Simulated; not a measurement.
# Magnetic state of BaMn2Sb2 from several starts

Does BaMn2Sb2 prefer parallel or opposed moments?

Calculated with an electronic-structure code; PBE; plane-wave spin-polarised DFT, collinear, default PAW files, self-consistent single point.

In doubt: warnings of the run leave room for a lower electronic state (steps 2, 3, 4), so energies may not be the lowest and differences between runs may mislead.

## Step 1: Starting point

Symmetry: I4/mmm, No. 139, tetragonal system. The conventional cell has a = 4.530 Å, b = 4.530 Å, c = 12.944 Å, α = 90.00°, β = 90.00°, γ = 90.00°. Nearest to Ba lie 8 Sb at 3.66 Å and 8 Mn at 3.95 Å. Nearest to Mn lie 4 Sb at 2.70 Å and 4 Mn at 3.20 Å and 4 Ba at 3.95 Å. Nearest to Sb lie 4 Mn at 2.70 Å and 1 Sb at 3.53 Å and 4 Ba at 3.66 Å. Farther neighbours are not listed.

## Step 2: Start 1: ferro ++

The density is converged from the given moments; the state reached depends on that start.

All moments start parallel, the simplest order.

File input.yaml:

```yaml
crystal:
  lattice:
    - [-2.265153, 2.265153, 6.471912]
    - [2.265153, -2.265153, 6.471912]
    - [2.265153, 2.265153, -6.471912]
  atoms:
    - { symbol: Ba, position: [0.0, 0.0, 0.0] }
    - { symbol: Mn, position: [0.75, 0.25, 0.5], spin: 3.5 }
    - { symbol: Mn, position: [0.25, 0.75, 0.5], spin: 3.5 }
    - { symbol: Sb, position: [0.636233, 0.636233, 0.0] }
    - { symbol: Sb, position: [0.363767, 0.363767, 0.0] }
magnetization:
  spin_polarized: true
kpoints:
  mp_grid: { grid: [10, 10, 10] }
hamiltonian:
  xc: pbe
scf:
  occupations: { method: fermi_dirac, width: 0.1 }
checkpoint:
  write: ground.run
  compress: false
  write_wavefunctions: false
  write_every: 100000
```

On the command line:

```bash
dft run input.yaml --threads 4 --pin off --max-ram 8192MiB --backend cpu --events-out ev --progress --plain --runs-dir out
```

Numbers of over 12 decimals in the logs are rounded to 6 here.

What it wrote:

```text
basis.fft_grid_basis auto: the FFT boxes are laid along the combinations [[1, 0, 1], [0, 1, 1], [0, 0, 1]] of the cell's own vectors, 4.530, 4.530 and 7.221 Å long. The dense box has 32×32×50 points. Along the cell's own vectors, as sized, it would have 50×50×50, 2.44 times as many. Of the 16 symmetry operations that the crystal satisfies within crystal.symmetry.tolerance (time reversal apart; of a slab, those that k [...]
Engine: dft, aarch64-unknown-linux-gnu
Pseudopotentials: kind: paw
Pseudopotential: Ba, paw, valence charge 10, recommended cutoff 420 eV (normal), Ba.paw
Pseudopotential: Mn, paw, valence charge 15, recommended cutoff 420 eV (normal), Mn.paw
Pseudopotential: Sb, paw, valence charge 15, recommended cutoff 420 eV (normal), Sb.paw
Functional definition: PBE
  parameter kappa = 0.804
  parameter beta = 0.066725
  exchange = pbe_x(kappa = kappa, mu = beta*pi^2/3)
  correlation = pbe_c(beta = beta)
Crystal: 5 atoms, lattice volume = 132.827 Å³
Basis set: ecut = 420 eV, 2573 PW (Γ), FFT grids on a1+a3, a2+a3, a3
Bands: 47, of which v1, the nominal top of the filled ones, is band 35 counted from 1 (34 counted from 0)
Symmetry: 16 space group operations
Space group: I4/mmm (ITA 139), of the structure as read, at distance tolerance 5.1e-5 Å
Magnetic group: BNS 139.531 (UNI 1191), of the structure as read, at distance tolerance 5.1e-5 Å
k-points: 102 of 1000
Non-local potential: Ba, projectors of the file, l = 0: 3, l = 1: 2, l = 2: 2, l = 3: 2
Non-local potential: Mn, projectors of the file, l = 0: 3, l = 1: 2, l = 2: 3, l = 3: 1
Non-local potential: Sb, projectors of the file, l = 0: 2, l = 1: 2, l = 2: 2, l = 3: 2
PAW form: soft (Blöchl's): semilocal exchange-correlation on the pseudo side does not see the compensation charge
PAW one-centre angular grid: Ba, 194 points (default); XC on 64 Gauss nodes
PAW one-centre angular grid: Mn, 590 points (default); XC on 64 Gauss nodes
PAW one-centre angular grid: Sb, 590 points (default); XC on 64 Gauss nodes
Initial density: superposition of atomic densities (chi_scale 0.1, normalization cell, long waves kept (reshape's long-wave potential 0.01 eV rms))
Starting moments: Σ|m| = 7 μB on 2 of 5 sites
Initial wavefunctions: pseudopotential atomic-orbital guess
Functional: x = pbe(κ = 0.804, μ = 0.219515), c = pbe(β = 0.066725)
SCF iter   1: F=—  HF=-26717.387873 eV  |F-HF|=—  |Δ(HF+E_count)|=         —  Δρ=3.96e-2 (↑3.96e-2 ↓1.89e-2)  dr2=3.78e0  dr2_m=6.79e-1  M=7.627 μB ∫|m|=8.010 μB  β_m=0.30  ethr=3.10e-3  ⟨swp⟩=10.8  Hψ=47528  notcnv=0  defer=18
Mixer restart at iter 1: flushing history
preconditioner: auto → Kerker (q_TF=auto, 2.452 Å⁻¹)  [metal: Δε(μ)=0.011 eV  Ē_g=7.922 eV  σ=0.100 eV  W_gap=0.03  n_scr=32 (ndim 8)  ℏωp=18.2 eV  f_vac=0.000  D(μ)=5.03/eV (n_scr^D=32)]
spin=Collinear: Kerker preconditioning applied to the charge; magnetization (m = ρ↑ − ρ↓) channel mixes plain (no charge-response kernel on spin).
SCF iter   2: F=—  HF=-26717.565121 eV  |F-HF|=—  |Δ(HF+E_count)|=   1.77e-1  Δρ=2.34e-2 (↑2.34e-2 ↓1.34e-2)  dr2=2.01e0  dr2_m=2.21e-1  M=7.548 μB ∫|m|=7.950 μB  β_m=0.55  ethr=3.10e-3  ⟨swp⟩=3.1  Hψ=14555  notcnv=0  defer=164
SCF iter   3: F=—  HF=-26717.769954 eV  |F-HF|=—  |Δ(HF+E_count)|=   2.05e-1  Δρ=5.43e-3 (↑5.43e-3 ↓5.27e-3)  dr2=2.72e-1  dr2_m=2.17e-3  M=7.468 μB ∫|m|=7.923 μB  β_m=0.64  ethr=2.87e-3  ⟨swp⟩=4.8  Hψ=19310  notcnv=0  defer=167
SCF iter   4: F=—  HF=-26717.761989 eV  |F-HF|=—  |Δ(HF+E_count)|=         —  Δρ=5.08e-3 (↑5.08e-3 ↓2.16e-3)  dr2=3.96e-2  dr2_m=8.35e-3  M=7.436 μB ∫|m|=7.912 μB  β_m=0.64  ethr=3.88e-4  ⟨swp⟩=3.1  Hψ=17964  notcnv=0  defer=242
Mixer restart at iter 4: flushing history
SCF iter   5: F=—  HF=-26717.763317 eV  |F-HF|=—  |Δ(HF+E_count)|=   1.33e-3  Δρ=1.46e-3 (↑1.46e-3 ↓1.14e-3)  dr2=1.69e-2  dr2_m=3.10e-4  M=7.491 μB ∫|m|=7.956 μB  β_m=0.63  ethr=5.65e-5  ⟨swp⟩=2.0  Hψ=18833  notcnv=0  defer=242
SCF iter   6: F=—  HF=-26717.762721 eV  |F-HF|=—  |Δ(HF+E_count)|=   5.96e-4  Δρ=1.23e-3 (↑1.15e-3 ↓1.23e-3)  dr2=6.58e-3  dr2_m=6.18e-5  M=7.516 μB ∫|m|=7.976 μB  β_m=0.71  ethr=2.42e-5  ⟨swp⟩=2.1  Hψ=13905  notcnv=0  defer=241
SCF iter   7: F=—  HF=-26717.766346 eV  |F-HF|=—  |Δ(HF+E_count)|=   3.63e-3  Δρ=8.60e-4 (↑7.85e-4 ↓8.60e-4)  dr2=1.12e-3  dr2_m=6.71e-4  M=7.563 μB ∫|m|=8.015 μB  β_m=0.85  ethr=9.40e-6  ⟨swp⟩=2.0  Hψ=17774  notcnv=0  defer=241
SCF iter   8: F=—  HF=-26717.766611 eV  |F-HF|=—  |Δ(HF+E_count)|=   2.64e-4  Δρ=2.01e-4 (↑2.01e-4 ↓1.87e-4)  dr2=2.28e-4  dr2_m=9.29e-7  M=7.577 μB ∫|m|=8.027 μB  β_m=0.93  ethr=1.60e-6  ⟨swp⟩=2.0  Hψ=14350  notcnv=0  defer=241
SCF iter   9: F=—  HF=-26717.766623 eV  |F-HF|=—  |Δ(HF+E_count)|=   1.19e-5  Δρ=3.31e-5 (↑3.00e-5 ↓3.31e-5)  dr2=9.43e-6  dr2_m=1.81e-7  M=7.577 μB ∫|m|=8.028 μB  β_m=0.96  ethr=3.26e-7  ⟨swp⟩=2.0  Hψ=15716  notcnv=0  defer=241
SCF iter  10: F=—  HF=-26717.766628 eV  |F-HF|=—  |Δ(HF+E_count)|=   5.34e-6  Δρ=2.86e-5 (↑9.55e-6 ↓2.86e-5)  dr2=3.32e-6  dr2_m=1.79e-7  M=7.577 μB ∫|m|=8.028 μB  β_m=0.98  ethr=1.35e-8  ⟨swp⟩=2.0  Hψ=14142  notcnv=0  defer=241
SCF iter  11: F=—  HF=-26717.766628 eV  |F-HF|=—  |Δ(HF+E_count)|=   4.00e-7  Δρ=9.59e-6 (↑9.59e-6 ↓5.25e-6)  dr2=4.17e-7  dr2_m=8.28e-9  M=7.577 μB ∫|m|=8.028 μB  β_m=0.99  ethr=4.74e-9  ⟨swp⟩=2.0  Hψ=12906  notcnv=0  defer=241
SCF iter  12: F=—  HF=-26717.766628 eV  |F-HF|=—  |Δ(HF+E_count)|=   4.02e-8  Δρ=2.94e-6 (↑1.39e-6 ↓2.94e-6)  dr2=2.41e-8  dr2_m=3.34e-9  M=7.577 μB ∫|m|=8.028 μB  β_m=0.95  ethr=5.95e-10  ⟨swp⟩=2.0  Hψ=14598  notcnv=0  defer=241
SCF iter  13: F=-26717.766628 eV  HF=-26717.766628 eV  |F-HF|=2.68e-8  |Δ(HF+E_count)|=   6.05e-9  Δρ=2.71e-6 (↑1.43e-6 ↓2.71e-6)  dr2=3.14e-8  dr2_m=6.71e-10  M=7.577 μB ∫|m|=8.028 μB  ethr=3.45e-11  ⟨swp⟩=2.0  Hψ=26290  notcnv=0
SCF 1 converged in 13 iterations: F = -26717.766628 eV  dr2 = 3.14e-8
  greatest PAW one-centre occupation: 1.002 electrons in one spin orbital (limit 2), on the Mn atom at site 2 (counted from 0), in its partial waves of l = 1
WARN: an SCF from antiferromagnetic starting moments (0.00, -3.62, 3.62, 0.00, 0.00 Bohr magnetons, atom by atom) was not made, by what the run has read of turns of its moments that order reads lower: the deck asks for what bars it, or types moments that do (magnetization.spin_polarized, in the input reference, names some of the keys), or the run goes by scf.lower_state_search: light, the default, which as a rule tries one only behind a close that has lost an order of both signs, or on which an open d or half-filled 4f shell of a PAW file has lost a moment that was set nearer to Hund's than to what is left; [rest of the remark cut]
SCF converged after 13 iterations
Magnetization: 7.5767 μB (38.7883 up, 31.2117 down)
Absolute magnetization: 8.0384 μB (∫|ρ↑−ρ↓|, with the PAW one-centre terms)
Spin contamination: 0.3006 ħ² per cell (⟨S²⟩ above its minimum at these occupations)
Per-site moments (μB) at R_I (Å): [(0.043737, 1.508382), (3.580528, 1.114469), (3.580528, 1.114469), (-0.056990, 1.114469), (-0.056990, 1.114469)]
Free energy (F): -26717.766628 eV
Harris-Foulkes:  -26717.766628 eV  (|F-HF|=2.68e-8)
Internal energy: -26717.623789 eV  (E = F + TS)
E sigma→0 (E₀):  -26717.695209 eV
Entropy (-TS):   -0.142839 eV (-28.568 meV/atom)
Fermi energy:    10.726631 eV
--- Per-component energies (eV) ---
  E_band       = -942.986993
  E_kinetic    = 1189.037753
  E_local      = -9374.941586  (includes V_loc(G=0)·N_el)
  E_nonlocal   = 1282.490827
  E_hartree    = 4110.406384
  E_xc         = -669.421589
  E_vxc        = -615.433908  (∫ρ·V_xc dr)
  E_paw        = -16990.636603  (= ΣΔE_a)
  E_vpaw       = -1644.967704  (= ΣTr[D̂ρ^β])
  E_aug_tail   = -0.000025  (compensation charges beyond the density's cutoff)
  E_ewald      = -6264.558950
  E_smearing   = -0.142839  (= −TS)
  E_closure    = 0.000000  (closes the sum)
  Σ components = -26717.766628   (vs F -26717.766628, Δ=0.00e0)
```

The job ended after 29 s (4 threads of Arm Neoverse V1, shared host; peak memory 1.1 GiB; 1.8 min of CPU time).

Reading the cycles: dr2 is the Hartree energy of the density residual (eV), the measure of convergence; HF is the Harris–Foulkes estimate of the energy, which meets the free energy F at convergence.

Site moment by atom:

| atom | site moment (μB) |
| --- | --- |
| Ba1 | 0.04 |
| Mn2 | 3.58 |
| Mn3 | 3.58 |
| Sb4 | -0.06 |
| Sb5 | -0.06 |

The run ends ferromagnetic, with moments up to 3.58 μB.

## Step 3: Order 2, typed as antiferro q=(0,0,1/2) +−−+

Wavevectors q are in fractions of the reciprocal vectors of the first cell as typed.

Opposed moments come next; the k mesh has the same density, so that energies compare.

This order needs a doubled cell of 10 atoms.

File input.yaml:

```yaml
crystal:
  lattice:
    - [-2.265153, 2.265153, 6.471912]
    - [2.265153, -2.265153, 6.471912]
    - [4.530306, 4.530306, -12.943824]
  atoms:
    - { symbol: Ba, position: [0.0, 0.0, 0.0] }
    - { symbol: Ba, position: [0.0, 0.0, 0.5] }
    - { symbol: Mn, position: [0.75, 0.25, 0.25], spin: 3.5 }
    - { symbol: Mn, position: [0.75, 0.25, 0.75], spin: -3.5 }
    - { symbol: Mn, position: [0.25, 0.75, 0.25], spin: -3.5 }
    - { symbol: Mn, position: [0.25, 0.75, 0.75], spin: 3.5 }
    - { symbol: Sb, position: [0.636233, 0.636233, 0.0] }
    - { symbol: Sb, position: [0.636233, 0.636233, 0.5] }
    - { symbol: Sb, position: [0.363767, 0.363767, 0.0] }
    - { symbol: Sb, position: [0.363767, 0.363767, 0.5] }
magnetization:
  spin_polarized: true
kpoints:
  mp_grid: { grid: [10, 10, 5] }
hamiltonian:
  xc: pbe
scf:
  occupations: { method: fermi_dirac, width: 0.1 }
checkpoint:
  write: ground.run
  compress: false
  write_wavefunctions: false
  write_every: 100000
output:
  write_density: true
  write_potential: true
  elf: true
  volumetric_format: npy
```

What it wrote:

```text
[...]
Crystal: 10 atoms, lattice volume = 265.655 Å³
Basis set: ecut = 420 eV, 5155 PW (Γ)
Bands: 93, of which v1, the nominal top of the filled ones, is band 70 counted from 1 (69 counted from 0)
Symmetry: 8 space group operations
[...]
k-points: 93 of 500
[...]
Starting moments: Σ|m| = 14 μB on 4 of 10 sites
Starting magnetic order: antiferromagnet; a translation exchanges its spin sublattices: spin-degenerate at every k-point
[...]
SCF iter   1: F=—  HF=-53435.063114 eV  |F-HF|=—  |Δ(HF+E_count)|=         —  Δρ=3.28e-2 (↑3.28e-2 ↓3.28e-2)  dr2=6.85e0  dr2_m=1.67e0  M=0.000 μB ∫|m|=16.035 μB  β_m=0.30  ethr=3.10e-3  ⟨swp⟩=7.3  Hψ=37552  notcnv=0  defer=255
[...]
SCF iter  12: F=-53436.035676 eV  HF=-53436.035676 eV  |F-HF|=8.80e-8  |Δ(HF+E_count)|=   2.13e-8  Δρ=2.63e-6 (↑2.63e-6 ↓2.63e-6)  dr2=9.70e-8  dr2_m=1.06e-9  M=0.000 μB ∫|m|=16.060 μB  ethr=7.14e-11  ⟨swp⟩=11.5  Hψ=37749  notcnv=0
SCF 1 converged in 12 iterations: F = -53436.035676 eV  dr2 = 9.70e-8
[...]
SCF converged after 12 iterations
Magnetization: 0.0000 μB (70.0000 up, 70.0000 down)
Absolute magnetization: 16.0779 μB (∫|ρ↑−ρ↓|, with the PAW one-centre terms)
[...]
Per-site moments (μB) at R_I (Å): [(-4.699445818456859e-16, 1.508382), (4.699445818456859e-16, 1.508382), (3.646961, 1.114469), (-3.646961, 1.114469), (-3.646961, 1.114469), (3.646961, 1.114469), (3.1144447982033473e-16, 1.114469), (-1.0655080092905251e-16, 1.114469), (-1.5655869566015486e-16, 1.114469), (1.7086192936622464e-16, 1.114469)]
Free energy (F): -53436.035676 eV
[...]
Internal energy: -53435.922072 eV  (E = F + TS)
E sigma→0 (E₀):  -53435.978874 eV
Entropy (-TS):   -0.113604 eV (-11.360 meV/atom)
Fermi energy:    10.666680 eV
[...]
--- Band table (eV; the first three rows and the last of 186) ---
  k-point 0 ↑: bands = [... 66 lower, 9.4681, 10.1816, 10.2057, 10.4159, 10.8695, 10.9683, 11.0393, 11.1149, ... 19 higher]
  k-point 1 ↑: bands = [... 66 lower, 9.6113, 9.8374, 10.3210, 10.4509, 10.9445, 11.0184, 11.1944, 11.4058, ... 19 higher]
  k-point 2 ↑: bands = [... 66 lower, 9.4350, 9.5041, 10.5721, 10.6168, 11.1821, 11.2296, 11.3983, 11.5802, ... 19 higher]
  k-point 92 ↓: bands = [... 66 lower, 9.7064, 9.7275, 9.7619, 10.0053, 11.0265, 11.2974, 11.3627, 11.3992, ... 19 higher]
```

Elapsed: 88 s, on 4 threads; peak memory 2.9 GiB; 5.8 min of CPU time.

Site moment by atom:

```
atom  site moment (μB)
 Ba1              0.00
 Ba2              0.00
 Mn3              3.65
 Mn4             -3.65
 Mn5             -3.65
 Mn6              3.65
 Sb7              0.00
 Sb8              0.00
 Sb9              0.00
Sb10              0.00
```

The run ends antiferromagnetic, with moments up to 3.65 μB, 50.2 meV an atom below the first run in free energy.

## Step 4: Start 3: antiferro q=(1/2,1/2,1/2) +−−+

The density is converged from the given moments; the state reached depends on that start.

This order needs a doubled cell of 10 atoms.

This run holds the same structure in another cell (a 7.221 → 14.443 Å, b 7.221 → 12.944 Å, c 14.443 → 4.530 Å, α 143.4 → 90.0°, β 143.4 → 71.7°, γ 52.7 → 26.3°).

input.yaml, the sections that differ from step 3:

```yaml
crystal:
  lattice:
    - [-4.530306, 4.530306, 12.943824]
    - [0.0, 0.0, 12.943824]
    - [0.0, 4.530306, 0.0]
  atoms:
    - { symbol: Ba, position: [0.0, 0.0, 0.0] }
    - { symbol: Ba, position: [0.5, 0.0, 0.0] }
    - { symbol: Mn, position: [0.0, 0.25, 0.5], spin: 3.5 }
    - { symbol: Mn, position: [0.5, 0.25, 0.5], spin: -3.5 }
    - { symbol: Mn, position: [0.5, 0.75, 0.5], spin: -3.5 }
    - { symbol: Mn, position: [0.0, 0.75, 0.5], spin: 3.5 }
    - { symbol: Sb, position: [0.0, 0.636233, 0.0] }
    - { symbol: Sb, position: [0.5, 0.636233, 0.0] }
    - { symbol: Sb, position: [0.0, 0.363767, 0.0] }
    - { symbol: Sb, position: [0.5, 0.363767, 0.0] }
kpoints:
  mp_grid: { grid: [5, 10, 10] }
# magnetization, hamiltonian, scf, checkpoint: as in step 3
# output: removed
```

What it wrote:

```text
[...]
Crystal: 10 atoms, lattice volume = 265.655 Å³
Basis set: ecut = 420 eV, 5195 PW (Γ), FFT grids on a1−a2−a3, a2, a3
Bands: 93, of which v1, the nominal top of the filled ones, is band 70 counted from 1 (69 counted from 0)
Symmetry: 16 space group operations
[...]
k-points: 63 of 500
[...]
Starting moments: Σ|m| = 14 μB on 4 of 10 sites
[...]
Free energy (F): -53436.307112 eV
[...]
Internal energy: -53436.134753 eV  (E = F + TS)
E sigma→0 (E₀):  -53436.220932 eV
Entropy (-TS):   -0.172358 eV (-17.236 meV/atom)
Fermi energy:    10.870936 eV
[...]
[key lines of the parts left out:]
SCF converged after 12 iterations
Magnetization: 0.0000 μB (70.0000 up, 70.0000 down)
```

Elapsed: 54 s, on 4 threads; peak memory 2.2 GiB; 3.6 min of CPU time.

Site moment by atom:

```
atom  site moment (μB)
 Ba1              0.00
 Ba2              0.00
 Mn3              3.64
 Mn4             -3.64
 Mn5             -3.64
 Mn6              3.64
 Sb7              0.00
 Sb8              0.00
 Sb9              0.00
Sb10              0.00
```

The run ends antiferromagnetic, with moments up to 3.64 μB, 77.4 meV an atom below the first run in free energy.

## Step 5: Start 4: antiferro +−

input.yaml, the sections that differ from step 4:

```yaml
crystal:
  lattice:
    - [-2.265153, 2.265153, 6.471912]
    - [2.265153, -2.265153, 6.471912]
    - [2.265153, 2.265153, -6.471912]
  atoms:
    - { symbol: Ba, position: [0.0, 0.0, 0.0] }
    - { symbol: Mn, position: [0.75, 0.25, 0.5], spin: 3.5 }
    - { symbol: Mn, position: [0.25, 0.75, 0.5], spin: -3.5 }
    - { symbol: Sb, position: [0.636233, 0.636233, 0.0] }
    - { symbol: Sb, position: [0.363767, 0.363767, 0.0] }
kpoints:
  mp_grid: { grid: [10, 10, 10] }
# magnetization, hamiltonian, scf, checkpoint: as in step 4
```

What it wrote:

```text
[...]
Crystal: 5 atoms, lattice volume = 132.827 Å³
Basis set: ecut = 420 eV, 2573 PW (Γ), FFT grids on a1+a3, a2+a3, a3
Bands: 47, of which v1, the nominal top of the filled ones, is band 35 counted from 1 (34 counted from 0)
Symmetry: 8 space group operations
[...]
k-points: 102 of 1000 (time reversal used)
[...]
Per-site moments (μB) at R_I (Å): [(1.0517011580241668e-7, 1.508382), (3.662938, 1.114469), (-3.662940, 1.114469), (5.196169970446655e-7, 1.114469), (5.196169968161876e-7, 1.114469)]
Free energy (F): -26718.194357 eV
[...]
Internal energy: -26718.153738 eV  (E = F + TS)
E sigma→0 (E₀):  -26718.174048 eV
Entropy (-TS):   -0.040619 eV (-8.124 meV/atom)
Fermi energy:    10.780326 eV
[...]
[key lines of the parts left out:]
SCF converged after 13 iterations
Magnetization: -0.0000 μB (35.0000 up, 35.0000 down)
```

The job ended after 50 s (4 threads; peak memory 1.1 GiB).

The run ends antiferromagnetic, with moments up to 3.66 μB, 85.5 meV an atom below the first run in free energy.

(Part 1 of 2 ends here.)

[Logs and program files are shortened in this print: banners, set-up blocks, solver, clock and traceback lines can be left out without a mark of their own.]

[Logs are printed without paths, hosts, clocks, repeated set-up lines and the standing remarks that a program may print on its own settings, such as how far it seeks lower states.]

[Hosts, paths, dates, database ids (printed as entryN), source tags and the programs' standing remarks are cut or masked in the printed files.]

[Where a cell is said to come from a database of computed structures, the database is the Materials Project.]
